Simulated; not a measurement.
# ZrO2 (Cubic zirconia, Fm-3m): optical mode 2 T1u to A2u single part against strain, fitted and tested on a withheld row

The database entry behind the starting cell differs from later determinations by our own check (about 0.5 % short), so it need not match the best structure at ambient conditions.

System: ZrO2 (Cubic zirconia, Fm-3m), 2 O and 1 Zr in the cell. From the study “ZrO2 (Cubic zirconia, Fm-3m) under biaxial strain in the (111) plane”.

Method: DFT LDA, scalar-relativistic, plane waves, PAW; PAW set soft_1. Settings shared by all rows: cutoff 420 eV, 8×8×8 k-mesh. These are harmonic frequencies at zero temperature: anharmonic shifts, linewidths and thermal expansion are left out. The PAW files were made for PBE; the program adapts parts of them to the functional of the run, but their partial waves stay those of PBE, an approximation that was not tested in this session. Only the zone centre was solved, so an instability at another wavevector cannot show here.

Without the LO-TO term; optical modes are counted from below at rest and tracked from member to member by their patterns, and modes that stay within 0.3 cm⁻¹ of each other stand once; the edges not held and the atoms are relaxed in each cell.

The table, with one value held back:

```tsv
strain (%)	optical mode 2 T1u to A2u single part (cm⁻¹)
-4	243.70
-3	248.29
-2	252.65
-1	257.27
0	262.41
1	268.35
2	275.11
3	282.68
4	?
```

**Question.** What optical mode 2 T1u to A2u single part should the row at strain = 4 % hold? Fit a suitable law to the other rows.

**Law.** A mode that keeps its pattern shifts smoothly with strain, linearly at first; a cubic holds the slope and its change. In symbols, ω = c0 + c1 x + c2 x² + c3 x³, x in %, with optical mode 2 T1u to A2u single part in cm⁻¹.

**Fit.** Least squares on 8 rows gives c0 = 262.499, c1 = 5.4559, c2 = 0.32865 and c3 = 0.033939.

```tsv
strain (%)	computed	fit	computed − fit
-4	243.70	243.762	-0.062
-3	248.29	248.173	0.117
-2	252.65	252.630	0.020
-1	257.27	257.338	-0.068
0	262.41	262.499	-0.089
1	268.35	268.317	0.033
2	275.11	274.997	0.113
3	282.68	282.741	-0.061
```

At zero strain the mode shifts by 5.46 cm⁻¹, or 2.08 %, for each percent of strain.

**Prediction.** At strain = 4 % the law predicts 291.753 cm⁻¹. The computed value is 290.93 cm⁻¹, 0.823 below the prediction (0.3 % of it). The row lies beyond the fitted rows, so this is an extrapolation. The miss is 11 times the rms residual of the fit, 0.077.

So the prediction fails: the law follows the fitted rows but not this one.

Wall times in the study that this comes from, which may hold more runs than are used here (LDA, ZrO2, 3 atoms, k-mesh 8×8×8, cutoff 420 eV), all on 4 threads of Intel Xeon at 2.50GHz (Skylake/Cascade Lake), shared host:

| run | runs | wall time |
| --- | --- | --- |
| cell relaxation | 10 | 4.2 to 20 s each |
| DFPT phonons | 9 | 23 to 58 s each |

[Logs are printed without paths, hosts, clocks, repeated set-up lines and the standing remarks that a program may print on its own settings, such as how far it seeks lower states.]

[Hosts, paths, dates, database ids (printed as entryN), source tags and the programs' standing remarks are cut or masked in the printed files.]
